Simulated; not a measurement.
# The GaP/InP superlattice along [001]: levels across the interface, part 2 of 2

Wanted: how the levels line up in the GaP/InP superlattice along [001]. Spin–orbit coupling is left out of the bands throughout.

DFT, LDA, plane-wave PAW, scalar-relativistic; PAW set soft_1.

So far: Starting point; Relaxing the atoms; Bands by layer.

## Step 3: Bands by layer (continued)

Shapes are the site's partial DOS without matrix elements, which overweights lines from ligand s bands. Table of intensity by emission energy less the core level's binding energy, zero at the valence-band maximum; read off at these points; 7 of 10 lines; values in % of the unpolarised maximum:

| emission energy less the core level's binding energy (eV) | Ga K-beta valence | Ga K-beta valence, E along x | Ga K-beta valence, E along y | Ga K-beta valence, E along z | Ga L3-N1 | P K-beta | P K-beta, E along x |
| --- | --- | --- | --- | --- | --- | --- | --- |
| -16.50 | 2.76 | 2.91 | 2.91 | 2.46 | 0.822 | 0.334 | 0.338 |
| -16.00 | 3.37 | 3.56 | 3.56 | 3.00 | 1.01 | 0.469 | 0.476 |
| -15.50 | 4.22 | 4.46 | 4.46 | 3.75 | 1.36 | 0.902 | 0.923 |
| -15.00 | 5.18 | 5.47 | 5.48 | 4.58 | 1.87 | 2.04 | 2.08 |
| -14.50 | 6.00 | 6.35 | 6.36 | 5.29 | 2.26 | 3.33 | 3.34 |
| -14.00 | 6.87 | 7.29 | 7.30 | 6.02 | 2.64 | 2.91 | 2.92 |
| -13.50 | 8.35 | 8.89 | 8.89 | 7.28 | 3.62 | 1.40 | 1.41 |
| -13.00 | 11.1 | 11.8 | 11.8 | 9.61 | 6.35 | 0.834 | 0.843 |
| -12.50 | 15.8 | 16.9 | 16.9 | 13.6 | 13.2 | 0.877 | 0.888 |
| -12.00 | 23.1 | 24.7 | 24.7 | 19.9 | 24.0 | 1.28 | 1.30 |
| -11.50 | 32.5 | 34.8 | 34.8 | 27.9 | 33.4 | 1.98 | 2.03 |
| -11.00 | 42.5 | 45.6 | 45.6 | 36.4 | 39.3 | 2.82 | 2.89 |
| -10.50 | 50.1 | 53.9 | 53.9 | 42.6 | 40.4 | 3.47 | 3.54 |
| -10.23 | 51.7 | 55.7 | 55.7 | 43.9 | 37.3 | 3.57 | 3.63 |
| -10.00 | 51.1 | 54.9 | 54.9 | 43.4 | 32.5 | 3.45 | 3.50 |
| -9.50 | 43.5 | 46.4 | 46.4 | 37.8 | 20.0 | 2.71 | 2.74 |
| -9.00 | 32.3 | 34.1 | 34.0 | 28.8 | 11.9 | 2.10 | 2.14 |
| -8.50 | 23.7 | 24.8 | 24.8 | 21.5 | 10.1 | 2.21 | 2.30 |
| -8.00 | 19.8 | 20.6 | 20.6 | 18.1 | 13.7 | 3.13 | 3.34 |
| -7.50 | 19.9 | 20.6 | 20.6 | 18.4 | 27.4 | 6.03 | 6.72 |
| -7.00 | 23.3 | 24.0 | 24.0 | 21.8 | 60.6 | 14.4 | 16.1 |
| -6.50 | 28.3 | 29.2 | 29.2 | 26.6 | 95.9 | 28.5 | 30.0 |
| -6.00 | 32.4 | 33.6 | 33.6 | 29.9 | 91.1 | 38.7 | 39.0 |
| -5.50 | 35.5 | 37.1 | 37.2 | 32.2 | 61.2 | 37.0 | 37.3 |
| -5.00 | 40.9 | 42.7 | 42.7 | 37.1 | 39.9 | 29.3 | 29.7 |
| -4.50 | 52.0 | 54.0 | 54.0 | 47.9 | 28.5 | 28.1 | 28.5 |
| -4.00 | 69.1 | 71.6 | 71.6 | 64.2 | 22.9 | 40.2 | 40.9 |
| -3.50 | 86.6 | 89.6 | 89.7 | 80.4 | 20.8 | 61.6 | 62.8 |
| -3.00 | 97.5 | 101 | 101 | 90.9 | 18.9 | 80.1 | 81.3 |
| -2.63 | 100.0 | 103 | 103 | 94.3 | 16.9 | 91.3 | 91.9 |
| -2.50 | 99.7 | 102 | 102 | 94.6 | 16.1 | 94.5 | 94.8 |
| -2.00 | 92.9 | 94.0 | 94.0 | 90.8 | 12.6 | 99.9 | 99.0 |
| -1.50 | 78.4 | 78.0 | 78.0 | 79.3 | 9.12 | 92.2 | 89.8 |
| -1.00 | 60.0 | 58.7 | 58.7 | 62.6 | 6.08 | 71.8 | 68.5 |
| -0.50 | 42.2 | 40.9 | 40.9 | 44.9 | 3.74 | 43.6 | 40.9 |
| 0.00 | 28.3 | 27.5 | 27.4 | 30.1 | 2.30 | 20.4 | 18.9 |
| 0.50 | 19.2 | 18.7 | 18.7 | 20.2 | 1.57 | 8.61 | 8.08 |
| 1.00 | 13.6 | 13.3 | 13.3 | 14.1 | 1.20 | 4.51 | 4.30 |

Table of broadened DOS, unweighted empty DOS by E, zero at the valence-band maximum; read off at these points:

| E (eV) | broadened DOS, unweighted empty DOS (states/eV/cell) |
| --- | --- |
| -0.93 | 0 |
| -0.83 | 0 |
| -0.63 | 0 |
| -0.53 | 0 |
| -0.33 | 0 |
| -0.23 | 0 |
| -0.13 | 5.7e-5 |
| -0.03 | 2.8e-4 |
| 0.07 | 0.00116 |
| 0.17 | 0.00396 |
| 0.37 | 0.0283 |
| 0.47 | 0.0610 |
| 0.67 | 0.204 |
| 0.77 | 0.332 |
| 0.87 | 0.510 |
| 1.07 | 1.04 |
| 1.17 | 1.39 |
| 1.37 | 2.35 |
| 1.47 | 3.03 |
| 1.57 | 3.88 |
| 1.77 | 5.91 |
| 1.87 | 6.91 |
| 2.07 | 8.62 |
| 2.17 | 9.32 |
| 2.37 | 10.6 |
| 2.47 | 11.2 |
| 2.57 | 11.6 |
| 2.67 | 11.7 |
| 2.77 | 11.5 |
| 2.87 | 11.1 |
| 3.07 | 9.61 |
| 3.17 | 8.89 |

Recipe: projected DOS times atomic cross section and asymmetry factor (linear light, 0° from the polarisation), occupied states only, Fermi edge at 300 K, a Lorentzian width of 0.05 eV growing by 0 eV per eV of binding energy, and a resolution of 0.15 eV. Curves are cut 10 eV under the photon energy, above any shell that the free atom's threshold puts out of reach, or at the lower edge of the window: 11.2 eV at 21.2 eV, 16.8 eV at 100 eV, 16.8 eV at 150 eV, 16.8 eV at 1486.7 eV and 16.8 eV at 9251.7 eV. Matrix elements of the solid and inelastic losses aren't modelled, nor non-dipole terms, which matter above 3 keV.

Share of each shell in the spectrum's area (%), by photon energy:

| shell | 21.2 eV | 100 eV | 150 eV | 1486.7 eV | 9251.7 eV |
| --- | --- | --- | --- | --- | --- |
| Ga 4s | 0.2 | 0.7 | 0.6 | 1.7 | 12.2 |
| Ga 4p | 15.1 | 0.1 | 0.3 | 0.9 | 1.4 |
| Ga 3d | 0.0 | 62.9 | 85.3 | 25.9 | 5.3 |
| P 3s | 4.5 | 4.3 | 3.8 | 5.4 | 18.7 |
| P 3p | 65.3 | 10.3 | 8.6 | 2.1 | 0.9 |
| In 5s | 0.0 | 0.4 | 0.4 | 1.4 | 14.0 |
| In 5p | 14.8 | 0.1 | 0.1 | 1.0 | 4.2 |
| In 4d | 0.0 | 21.1 | 0.9 | 61.8 | 43.4 |

Cross sections used, in Mb an electron:

| shell | 21.2 eV | 100 eV | 150 eV | 1486.7 eV | 9251.7 eV |
| --- | --- | --- | --- | --- | --- |
| Ga 4s | 0.0091 | 0.038 | 0.022 | 5.8e-4 | 1.2e-5 |
| Ga 4p | 0.35 | 0.0097 | 0.0076 | 2.1e-4 | 1.3e-6 |
| Ga 3d | - | 0.81 | 0.57 | 0.0015 | 1.2e-6 |
| P 3s | 0.075 | 0.097 | 0.054 | 7.5e-4 | 7.2e-6 |
| P 3p | 0.40 | 0.10 | 0.052 | 1.6e-4 | 2.9e-7 |
| In 5s | 0.0079 | 0.026 | 0.016 | 5.0e-4 | 1.4e-5 |
| In 5p | 0.37 | 0.0074 | 0.0050 | 2.4e-4 | 3.4e-6 |
| In 4d | - | 0.13 | 0.037 | 0.0031 | 8.1e-6 |

Regions along c: GaP middle from 2.5 to 6.4 Å, InP middle from 13.2 to 17.3 Å.

The largest force component on a free atom is 0.010 eV/Å, so the atoms are at rest for these settings too.

## Step 4: An end member: GaP

System of this step: GaP. It takes space group I-4m2 (No. 119, tetragonal). The conventional cell has a = 4.072 Å, b = 4.072 Å, c = 5.112 Å, α = 90.00°, β = 90.00°, γ = 90.00°. Ga has 4 P at 2.40 Å nearest. P has 4 Ga at 2.40 Å nearest. Farther neighbours are not listed.

The pure end member fixes one end of the scale.

File input.yaml:

```yaml
crystal:
  lattice:
    - [4.0717860111, 0.0, 0.0]
    - [0.0, 4.0717860111, 0.0]
    - [0.0, 0.0, 5.1118375]
  atoms:
    - { symbol: Ga, position: [0.0, 0.0, 0.0] }
    - { symbol: P, position: [0.5, 0.0, 0.25] }
    - { symbol: Ga, position: [0.5, 0.5, 0.5] }
    - { symbol: P, position: [0.0, 0.5, 0.75] }
kpoints:
  mp_grid: { grid: [8, 8, 6] }
scf:
  occupations: { method: fermi_dirac, width: 0.02 }
  n_extra_bands: 8
hamiltonian:
  xc: lda
  pseudopotentials: { kind: paw, paw: { folder: soft_1 }, xc_functional: pbe }
output:
  forces: true
  stress: true
  write_potential: true
  volumetric_format: []
  dos:
    projected: true
    de: 0.05
    e_range: [-30, 12]
    nscf_kmesh: { grid: [12, 12, 10] }
```

The run is started by

```
$ dft run input.yaml --threads 4 --pin off --max-ram 11264MiB --backend cpu --events-out ev --progress --plain --runs-dir out
```

Wall time 6.5 s (4 threads of Intel Xeon Platinum 8488C (Sapphire Rapids), shared host); peak memory 0.53 GiB; 25 s of CPU time.

This step gave:

* free energy: -8867.2511 eV
* Fermi energy: 6.854 eV
* symmetry operations: 16
* pressure: -6.143 GPa
* gap on the k-mesh: 0.4766 eV
* share of occupied states in no projected shell: 0.0022 of the occupied states in the window

Simulated valence spectra by photon energy, shown to 13 eV, since a deeper line would dwarf them at some energies; the 100 % can be that line's tail at the edge; this run's widths, added to any smearing of the DOS itself: Gaussian 0.6 eV, Lorentzian 0.2 eV. Intensity against binding energy, zero at the valence-band maximum; values in % of the maximum within 13 eV:

| binding energy (eV) | 21.2 eV | 150 eV | 1486.7 eV | 5414.7 eV |
| --- | --- | --- | --- | --- |
| -1.0 | 1.12 | 2.17 | 0.778 | 0.404 |
| -0.5 | 1.83 | 2.97 | 1.08 | 0.559 |
| 0.0 | 5.09 | 6.54 | 2.30 | 1.13 |
| 0.5 | 19.6 | 21.9 | 7.58 | 3.58 |
| 1.0 | 48.6 | 51.0 | 18.5 | 9.03 |
| 1.5 | 77.9 | 78.5 | 30.1 | 15.6 |
| 2.0 | 94.7 | 92.6 | 37.7 | 20.7 |
| 2.5 | 99.5 | 95.6 | 41.8 | 25.0 |
| 3.0 | 88.3 | 84.4 | 39.7 | 25.9 |
| 3.5 | 76.7 | 73.7 | 36.9 | 25.8 |
| 4.0 | 52.1 | 52.3 | 27.9 | 21.3 |
| 4.5 | 20.9 | 27.6 | 18.0 | 17.7 |
| 5.0 | 16.1 | 26.4 | 19.8 | 22.1 |
| 5.5 | 20.4 | 34.2 | 27.5 | 32.5 |
| 6.0 | 32.1 | 52.2 | 44.7 | 56.0 |
| 6.5 | 45.0 | 71.7 | 63.9 | 83.8 |
| 7.0 | 21.0 | 36.8 | 31.7 | 41.9 |
| 7.5 | 4.06 | 11.1 | 7.19 | 8.12 |
| 8.0 | 1.61 | 8.11 | 3.93 | 3.29 |
| 8.5 | 1.34 | 8.97 | 4.29 | 3.25 |
| 9.0 | 2.28 | 13.3 | 8.09 | 6.67 |
| 9.5 | 10.7 | 39.9 | 35.6 | 33.3 |
| 10.0 | 27.7 | 90.7 | 89.8 | 87.8 |
| 10.5 | 28.0 | 95.3 | 94.9 | 96.1 |
| 11.0 | 16.0 | 70.9 | 66.8 | 68.5 |
| 11.5 | - | 55.9 | 46.7 | 47.4 |
| 12.0 | - | 50.3 | 33.4 | 31.6 |
| 12.5 | - | 51.9 | 20.9 | 13.8 |

Maxima picked by a test of local sharpness, so broad peaks and shoulders can be missing; peaks within 0.45 eV of a curve's cut are left out. Valence peaks, by row:

| photon energy (eV) | binding energy (eV) | height (% of the maximum within 13 eV) | main shell | its share (%) |
| --- | --- | --- | --- | --- |
| 21.2 | 10.22 | 30.28 | Ga 4p | 61.96 |
| 21.2 | 6.469 | 45.53 | P 3p | 79.79 |
| 21.2 | 2.419 | 100 | P 3p | 71.22 |
| 150 | 14.92 | 9214 | Ga 3d | 99.92 |
| 150 | 10.27 | 100 | P 3s | 56.59 |
| 150 | 6.469 | 72.41 | P 3p | 57.25 |
| 150 | 2.369 | 96.25 | P 3p | 84.65 |
| 1487 | 14.92 | 2282 | Ga 3d | 99.71 |
| 1487 | 10.27 | 100 | P 3s | 71.28 |
| 1487 | 6.469 | 64.49 | Ga 4s | 63.71 |
| 1487 | 2.569 | 41.9 | P 3p | 47.53 |
| 5415 | 14.92 | 389.3 | Ga 3d | 98.34 |
| 5415 | 10.32 | 100 | P 3s | 72.05 |
| 5415 | 6.469 | 84.42 | Ga 4s | 83.57 |

From the valence-band maximum. Planar mean, electrostatic potential against z:

| z (Å) | planar mean, electrostatic potential (eV) |
| --- | --- |
| 0.00 | 2.34 |
| 0.14 | 2.02 |
| 0.28 | 1.15 |
| 0.43 | -0.0937 |
| 0.57 | -1.54 |
| 0.71 | -2.89 |
| 0.85 | -3.78 |
| 0.99 | -4.20 |
| 1.14 | -4.44 |
| 1.28 | -4.55 |
| 1.42 | -4.44 |
| 1.56 | -4.20 |
| 1.70 | -3.78 |
| 1.85 | -2.89 |
| 1.99 | -1.54 |
| 2.13 | -0.0937 |
| 2.27 | 1.15 |
| 2.41 | 2.02 |
| 2.56 | 2.34 |
| 2.70 | 2.02 |
| 2.84 | 1.15 |
| 2.98 | -0.0937 |
| 3.12 | -1.54 |
| 3.27 | -2.89 |
| 3.41 | -3.78 |
| 3.55 | -4.20 |
| 3.69 | -4.44 |
| 3.83 | -4.55 |
| 3.98 | -4.44 |
| 4.12 | -4.20 |
| 4.26 | -3.78 |
| 4.40 | -2.89 |
| 4.54 | -1.54 |
| 4.69 | -0.0937 |
| 4.83 | 1.15 |
| 4.97 | 2.02 |

Recipe: projected DOS times atomic cross section and asymmetry factor (unpolarised light, 90° from the beam), occupied states only, Fermi edge at 300 K, a Lorentzian width of 0.2 eV growing by 0 eV per eV of binding energy, and a resolution of 0.6 eV. Curves are cut 10 eV under the photon energy, above any shell that the free atom's threshold puts out of reach, or at the lower edge of the window: 11.2 eV at 21.2 eV, 16.6 eV at 150 eV, 16.6 eV at 1486.7 eV and 16.6 eV at 5414.7 eV. Matrix elements of the solid and inelastic losses aren't modelled, nor non-dipole terms, which matter above 3 keV.

How the area divides among the shells (%):

| shell | 21.2 eV | 150 eV | 1486.7 eV | 5414.7 eV |
| --- | --- | --- | --- | --- |
| Ga 4s | 0.4 | 0.5 | 4.3 | 23.8 |
| Ga 4p | 29.3 | 0.2 | 2.4 | 5.5 |
| Ga 3d | 0.0 | 94.0 | 83.1 | 45.1 |
| P 3s | 4.1 | 1.5 | 6.9 | 22.6 |
| P 3p | 66.1 | 3.7 | 3.3 | 3.0 |

## Step 5: An end member: InP

System of this step: InP. Symmetry: I-4m2, No. 119, tetragonal system. Conventional cell: a = 4.072 Å, b = 4.072 Å, c = 5.974 Å, α = 90.00°, β = 90.00°, γ = 90.00°. Nearest to In lie 4 P at 2.52 Å. P has 4 In at 2.52 Å nearest. Farther neighbours are not listed.

input.yaml, the sections that differ from step 4:

```yaml
crystal:
  lattice:
    - [4.0717860111, 0.0, 0.0]
    - [0.0, 4.0717860111, 0.0]
    - [0.0, 0.0, 5.9738875]
  atoms:
    - { symbol: In, position: [0.0, 0.0, 0.0] }
    - { symbol: P, position: [0.5, 0.0, 0.25] }
    - { symbol: In, position: [0.5, 0.5, 0.5] }
    - { symbol: P, position: [0.0, 0.5, 0.75] }
output:
  forces: true
  stress: true
  write_potential: true
  volumetric_format: []
  dos:
    projected: true
    de: 0.05
    e_range: [-30, 12]
    nscf_kmesh: { grid: [12, 12, 8] }
# kpoints, scf, hamiltonian: as in step 4
```

Run time: 6.3 s. Hardware: 4 threads; peak memory 0.54 GiB.

Numbers from this step:

```yaml
free_energy: -12367.1945 eV
fermi_energy: 7.303 eV
pressure: -0.1294 GPa
gap_on_the_k_mesh: 0.4988 eV
share_of_occupied_states_in_no_projected_shell: 0.0025 of the occupied states in the window
```

Simulated valence spectra by photon energy, shown to 13 eV, since a deeper line would dwarf them at some energies; the 100 % can be that line's tail at the edge; this run's widths, added to any smearing of the DOS itself: Gaussian 0.1 eV, Lorentzian 0.2 eV plus 0.08 an eV of depth. Table of intensity by binding energy, zero at the valence-band maximum; values in % of the maximum within 13 eV:

| binding energy (eV) | 21.2 eV | 100 eV | 400 eV | 1486.7 eV | 9251.7 eV |
| --- | --- | --- | --- | --- | --- |
| -1.0 | 2.25 | 2.45 | 1.34 | 1.15 | 1.88 |
| -0.5 | 3.58 | 3.44 | 1.68 | 1.35 | 2.32 |
| 0.0 | 9.10 | 7.56 | 2.93 | 1.96 | 3.45 |
| 0.5 | 35.0 | 26.4 | 8.46 | 4.58 | 8.36 |
| 1.0 | 72.9 | 51.7 | 16.0 | 8.43 | 17.8 |
| 1.5 | 93.8 | 63.9 | 19.8 | 10.8 | 26.4 |
| 2.0 | 99.9 | 66.0 | 20.8 | 12.0 | 33.7 |
| 2.5 | 90.8 | 58.6 | 19.0 | 11.6 | 35.9 |
| 3.0 | 72.7 | 47.0 | 15.9 | 10.5 | 35.8 |
| 3.5 | 42.5 | 29.8 | 10.9 | 7.92 | 28.9 |
| 4.0 | 20.7 | 19.3 | 7.97 | 6.62 | 28.2 |
| 4.5 | 20.2 | 21.0 | 8.94 | 7.77 | 37.8 |
| 5.0 | 26.0 | 27.4 | 11.5 | 10.2 | 56.8 |
| 5.5 | 38.0 | 39.1 | 15.9 | 14.3 | 92.2 |
| 6.0 | 25.8 | 27.8 | 12.0 | 11.0 | 66.5 |
| 6.5 | 8.64 | 11.8 | 6.46 | 6.14 | 23.4 |
| 7.0 | 4.72 | 8.68 | 5.71 | 5.58 | 14.4 |
| 7.5 | 3.74 | 8.68 | 6.20 | 6.16 | 13.2 |
| 8.0 | 4.01 | 10.4 | 7.51 | 7.56 | 15.6 |
| 8.5 | 5.97 | 14.9 | 10.3 | 10.5 | 23.7 |
| 9.0 | 12.5 | 27.2 | 17.3 | 17.9 | 47.3 |
| 9.5 | 21.4 | 44.0 | 26.8 | 27.8 | 81.8 |
| 10.0 | 20.0 | 43.9 | 27.7 | 28.8 | 83.9 |
| 10.5 | 14.0 | 37.1 | 25.5 | 26.4 | 68.2 |
| 11.0 | 8.60 | 33.3 | 25.6 | 26.3 | 54.5 |
| 11.5 | - | 33.6 | 29.1 | 29.5 | 44.4 |
| 12.0 | - | 40.5 | 38.3 | 38.5 | 41.4 |
| 12.5 | - | 59.2 | 58.2 | 58.3 | 52.3 |

From the valence-band maximum. Planar mean, electrostatic potential against z:

| z (Å) | planar mean, electrostatic potential (eV) |
| --- | --- |
| 0.00 | -4.60 |
| 0.15 | -4.47 |
| 0.45 | -3.54 |
| 0.60 | -2.89 |
| 0.75 | -2.43 |
| 1.05 | -2.91 |
| 1.19 | -3.49 |
| 1.34 | -3.87 |
| 1.64 | -3.87 |
| 1.79 | -3.49 |
| 1.94 | -2.91 |
| 2.24 | -2.43 |
| 2.39 | -2.89 |
| 2.54 | -3.54 |
| 2.84 | -4.47 |
| 2.99 | -4.60 |
| 3.29 | -4.10 |
| 3.44 | -3.54 |
| 3.58 | -2.89 |
| 3.88 | -2.45 |
| 4.03 | -2.91 |
| 4.18 | -3.49 |
| 4.48 | -4.00 |
| 4.63 | -3.87 |
| 4.78 | -3.49 |
| 5.08 | -2.45 |
| 5.23 | -2.43 |
| 5.38 | -2.89 |
| 5.68 | -4.10 |
| 5.82 | -4.47 |

Recipe: projected DOS times atomic cross section and asymmetry factor (linear light, 0° from the polarisation), occupied states only, Fermi edge at 20 K, a Lorentzian width of 0.2 eV growing by 0.08 eV per eV of binding energy, and a resolution of 0.1 eV. Curves are cut 10 eV under the photon energy, above any shell that the free atom's threshold puts out of reach, or at the lower edge of the window: 11.2 eV at 21.2 eV, 16 eV at 100 eV, 16 eV at 400 eV, 16 eV at 1486.7 eV and 16 eV at 9251.7 eV. Matrix elements of the solid and inelastic losses aren't modelled, nor non-dipole terms, which matter above 3 keV.

How the area divides among the shells (%):

| shell | 21.2 eV | 100 eV | 400 eV | 1486.7 eV | 9251.7 eV |
| --- | --- | --- | --- | --- | --- |
| In 5s | 0.1 | 1.5 | 1.2 | 2.0 | 19.8 |
| In 5p | 29.4 | 0.2 | 0.7 | 1.4 | 5.9 |
| In 4d | 0.0 | 72.5 | 88.6 | 90.9 | 60.4 |
| P 3s | 4.7 | 7.6 | 3.9 | 4.0 | 13.3 |
| P 3p | 65.8 | 18.2 | 5.5 | 1.6 | 0.6 |

## Step 6: Summary of results

What this shows: No offset is given: the bulk runs kept a spacing along [001] that differs by 1.4 % from that of the relaxed layers, so they aren't the layers' strain state. A full set of core levels wasn't obtained in this session. At 21.2 eV the valence spectrum has its highest listed peaks within 10.8 eV at 1.5 eV (P 3p), 2.2 eV (P 3p), 2.5 eV (P 3p), 2.9 eV (P 3p) and 3.4 eV (P 3p). At 1486.7 eV the valence spectrum has its highest listed peaks within 13 eV at 2.3 eV (mixed, P 3p leading), 2.6 eV (mixed, P 3p leading), 5.8 eV (mixed, In 5s leading), 6.4 eV (Ga 4s) and 9.9 eV (P 3s), and the deeper In 4d line at 14.2 eV is higher still (without the spin–orbit splitting that a measurement shows). The shell named is the one with most of the intensity, cross sections included, not always the one with most states there. In the main run, from 1486.7 eV towards hard X-rays the P 3s share grows by 13 points, as its cross section falls more slowly with photon energy than those of the shells it gains on. Semilocal functionals put filled localised shells such as Ga 3d too near the top of the filled states. Spin–orbit coupling is left out, which matters for the heavy atoms here.

[Logs are printed without paths, hosts, clocks, repeated set-up lines and the standing remarks that a program may print on its own settings, such as how far it seeks lower states.]

[Hosts, paths, dates, database ids (printed as entryN), source tags and the programs' standing remarks are cut or masked in the printed files.]

[Maps of the electrostatic potential energy from the program leave out the sawtooth potential of an applied field or a dipole correction, so their vacuum need not be flat; work functions include it.]
